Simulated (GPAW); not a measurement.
# Cost against accuracy in the optics of CsSnI3, part 2 of 2

Aim: to see which settings the spectrum of CsSnI3 depends on, and what each costs. The cell comes from an older database entry, whose edges can differ from later determinations, mostly by under a per cent.

GPAW 26.7.0; DFT, PBE, plane-wave PAW (GPAW data sets), scalar-relativistic, RPA, optical limit.

So far, electronic dielectric constant ε∞, mean over x, y and z (by symmetry where fewer were run): step 4 (dielectric function, RPA) 77.3.

The database entry behind the starting cell lists a temperature of 500 K, so it need not match the best structure at ambient conditions.

## Step 8: Coarser mesh, 2×2×2

A change of the response mesh tests the sum over the zone.

This step: DFT, PBE, plane-wave PAW (GPAW data sets), scalar-relativistic, bands at fixed density (GPAW 26.7.0).

nscf.py

```python
from ase.dft.bandgap import bandgap
from gpaw import GPAW, FermiDirac

calc = GPAW('gs.gpw').fixed_density(kpts={'size': (2, 2, 2), 'gamma': True}, nbands=103, convergence={'bands': 97},
                                    occupations=FermiDirac(0.001), txt='nscf.txt')
print('gap (eV)', bandgap(calc, output=None)[0])
print('direct gap (eV)', bandgap(calc, direct=True, output=None)[0])
print('top band over the Fermi level (eV)', min(calc.get_eigenvalues(kpt=k)[96] for k in range(len(calc.get_ibz_k_points()))) - calc.get_fermi_level())
calc.write('full.gpw', mode='all')
```

On the command line:

```bash
OMP_NUM_THREADS=1 python nscf.py
```

Numbers of over 12 decimals in the logs are rounded to 6 here.

The log of the run:

```text
Diagonalizing LCAO Hamiltonian
Converting LCAO to pw mode
convergence criteria:
- Maximum integral of absolute [eigenst]ate change: 4e-08 eV^2 / valence electron
maximum number of iterations: 150

SCF iterations
|iter     |      energy | eigst |  dens |
|iter:   1||             | +3.71 |       |
|iter:   2||             | +2.44 |       |
|iter:   3||             | +1.53 |       |
[...]
[... 27 further cycles ...]
[...]
|iter:  45||             | -7.28 |       |
|iter:  46||             | -7.39 |       |
|iter:  47||             | -7.50c|       |
SCF steps: 47
  __  _  _
 | _ |_)|_||  |
 |__||  | ||/\| - 26.7.0

Versions:
  Python: 3.12.14
  ASE:    3.29.0
  Numpy:  2.5.5
  Scipy:  1.18.1
  Libxc:  7.0.0

Input parameters:
  mode=PW(ecut=500.0),
  convergence={'bands': 97},
  gpts=array([35, 35, 35]),
  kpts=MonkhorstPack(size=(2, 2, 2), gamma=True),
  maxiter=150,
  nbands=103,
  occupations=Occupations(name='fermi-dirac', width=0.001, fixmagmom=False),
  parallel={},
  xc=XC(name='PBE')

--- standard output ---
gap (eV) 0.284015
direct gap (eV) 0.284015
top band over the Fermi level (eV) 22.698950
```

The job ended after 3 min (1 thread of Arm Neoverse V2, shared host; peak memory 0.28 GiB).

Against step 3 (now k-mesh 2×2×2), the gap on the k-mesh stays at 0.28 eV.

## Step 9: Dielectric function on the coarser mesh, 2×2×2

The spectrum is a sum over the zone, so the mesh is the first thing to converge.

This step: DFT, PBE, plane-wave PAW (GPAW data sets), scalar-relativistic, RPA, optical limit (GPAW 26.7.0).

df.py

```python
from gpaw.response.df import DielectricFunction

df = DielectricFunction('full.gpw', frequencies={'type': 'nonlinear', 'domega0': 0.03, 'omega2': 8},
                        ecut=50,
                        eta=0.1,
                        nbands=97,
                        txt='df.txt')
for direction in ['x']:
    df.get_dielectric_function(xc='RPA', direction=direction, filename=f'df_{direction}.csv')
```

On the command line:

```bash
OMP_NUM_THREADS=1 python df.py
```

The log of the run:

```text
Using integrator: PointIntegrator
NonLinearFrequencyDescriptor(from 0.000 to 46.201 eV, 455 points)
Nonperiodic BCs:  [False False False]
Using integrator: PointIntegrator
NonLinearFrequencyDescriptor(from 0.000 to 46.201 eV, 455 points)
Nonperiodic BCs:  [False False False]

Calculating chi0 body with:
    Ground state adapter containing:
    Number of spins: 1
    Number of kpoints: 8
    Number of irreducible kpoints: 4
    Number of completely occupied states: 22
    Number of partially occupied states: 22

    Linear response parametrization:
    q_c: [0.0, 0.0, 0.0]
[...]
Calculating chi0 optical extensions with:
    Ground state adapter containing:
    Number of spins: 1
    Number of kpoints: 8
    Number of irreducible kpoints: 4
    Number of completely occupied states: 22
    Number of partially occupied states: 22

    Linear response parametrization:
    Number of frequency points: 455
    Planewave cutoff: 50.0
    Number of bands: 97
    Number of planewaves: 179
    Broadening (eta): 0.1
Integrating chi0 head and wings.

Symmetries of q_c:
    Direct symmetries (Uq -> q): 48
    Indirect symmetries (TUq -> q): 0
In total 48 allowed symmetries.

4 groups of equivalent kpoints. 50.0% reduction.

Integral kind: spectral function wings
```

Wall time 18 s (1 thread); peak memory 0.95 GiB.

This step gave:

```
electronic dielectric constant ε∞, mean over x, y and z (by symmetry where fewer were run) : 421.1
centre of weight of the strongest loss peak in the window                                  : 12.30 eV
```

The sum runs over mesh points 0.51 Å⁻¹ apart with no interpolation, so peaks are partly noise of the mesh; over so small a direct gap single mesh points weigh heavily, so ε∞, n and their changes from run to run can be far off.

The Im ε has structure finer than the step of the table below, so its rows give means over 0.5 eV, whole bins alone (the curve runs from 0 to 15.0 eV). Peaks (eV: height): base run 0.30: 96.0, 1.25: 30.0, 2.10: 20.2; dielectric function on the coarser mesh, 2×2×2 0.34: 683.

The runs together. Im ε against photon energy; means over each step:

```
photon energy (eV)  base run  dielectric function on the coarser mesh, 2×2×2
               0.5      34.6                                             276
               1.0      11.3                                            16.8
               1.5      13.5                                            42.8
               2.0      11.9                                            12.4
               2.5      11.5                                            15.0
               3.0      5.28                                            15.4
               3.5      2.78                                            11.0
               4.0      1.07                                            2.24
               4.5      2.04                                            1.63
               5.0      2.54                                           0.716
               5.5      1.61                                            1.77
               6.0      2.65                                            2.23
               6.5      3.86                                            3.10
               7.0      2.36                                            3.55
               7.5      1.75                                            1.08
               8.0      2.14                                            3.18
               8.5      2.47                                            2.56
               9.0      2.17                                            1.09
               9.5      1.39                                           0.796
              10.0      1.35                                           0.945
              10.5     0.987                                            1.34
              11.0      1.12                                            1.86
              11.5     0.847                                            1.88
              12.0     0.997                                           0.717
              12.5      1.33                                           0.696
              13.0      1.16                                            1.17
              13.5     0.951                                            1.03
              14.0     0.994                                           0.771
              14.5     0.837                                           0.575
```

ε∞ goes from 77.3 to 421, in 48 % of the base run's time with the bands' step included (this step alone took 18 s, against 35 s).

## Step 10: Cost and result

Times include the step that made the bands; memory is that of the last step alone.

Times are for 1 thread of Arm Neoverse V2, shared host. The runs compared:

```
no.                                             run  electronic dielectric constant ε∞, mean over x, y and z (by symmetry where fewer were run)     time  memory (GiB)
  1                        dielectric function, RPA                                                                                       77.26  6.9 min          0.95
  2                              broadening, 0.5 eV                                                                                       30.18    7 min          0.95
  3                                     fewer bands                                                                                       76.86  6.7 min          0.91
  4                       local-field cutoff, 15 eV                                                                                       82.51  6.8 min          0.41
  5  dielectric function on the coarser mesh, 2×2×2                                                                                       421.1  3.3 min          0.95
```

## Step 11: What came out

```yaml
electronic_dielectric_constant_eps_infinity_mean_over_x_y_and_z_by_symmetry_where_fewer_were_run_rpa: 77.3
```

In words: ε∞ moves most in “dielectric function on the coarser mesh, 2×2×2” (+445 %), “broadening, 0.5 eV” (-61 %) and “local-field cutoff, 15 eV” (+7 %). It changes by under 1 % in “fewer bands”. On the mesh the gap is 0.28 eV and the least direct gap 0.28 eV. Across the runs of step 10 the electronic dielectric constant ε∞, mean over x, y and z (by symmetry where fewer were run) runs from 30.2 (broadening, 0.5 eV) to 421 (dielectric function on the coarser mesh, 2×2×2), while the wall time spans a factor of 2.1. Excitons and phonon-assisted transitions are missing; PBE gaps are as a rule too small, which pulls the onset down and ε∞ up. Spin-orbit coupling is left out although heavy atoms are present. The gap is small and seen on the mesh alone; bands may touch between the points, and no carriers' term was added. In the base run the sum runs over mesh points 0.25 Å⁻¹ apart with no interpolation, so peaks are partly noise of the mesh; over so small a direct gap single mesh points weigh heavily, so ε∞, n and their changes from run to run can be far off.

[Machine, clock and banner lines and Python warnings are left out of the logs.]

[Logs are printed without paths, hosts, clocks, repeated set-up lines and the standing remarks that a program may print on its own settings, such as how far it seeks lower states.]

[Hosts, paths, dates, database ids (printed as entryN), source tags and the programs' standing remarks are cut or masked in the printed files.]
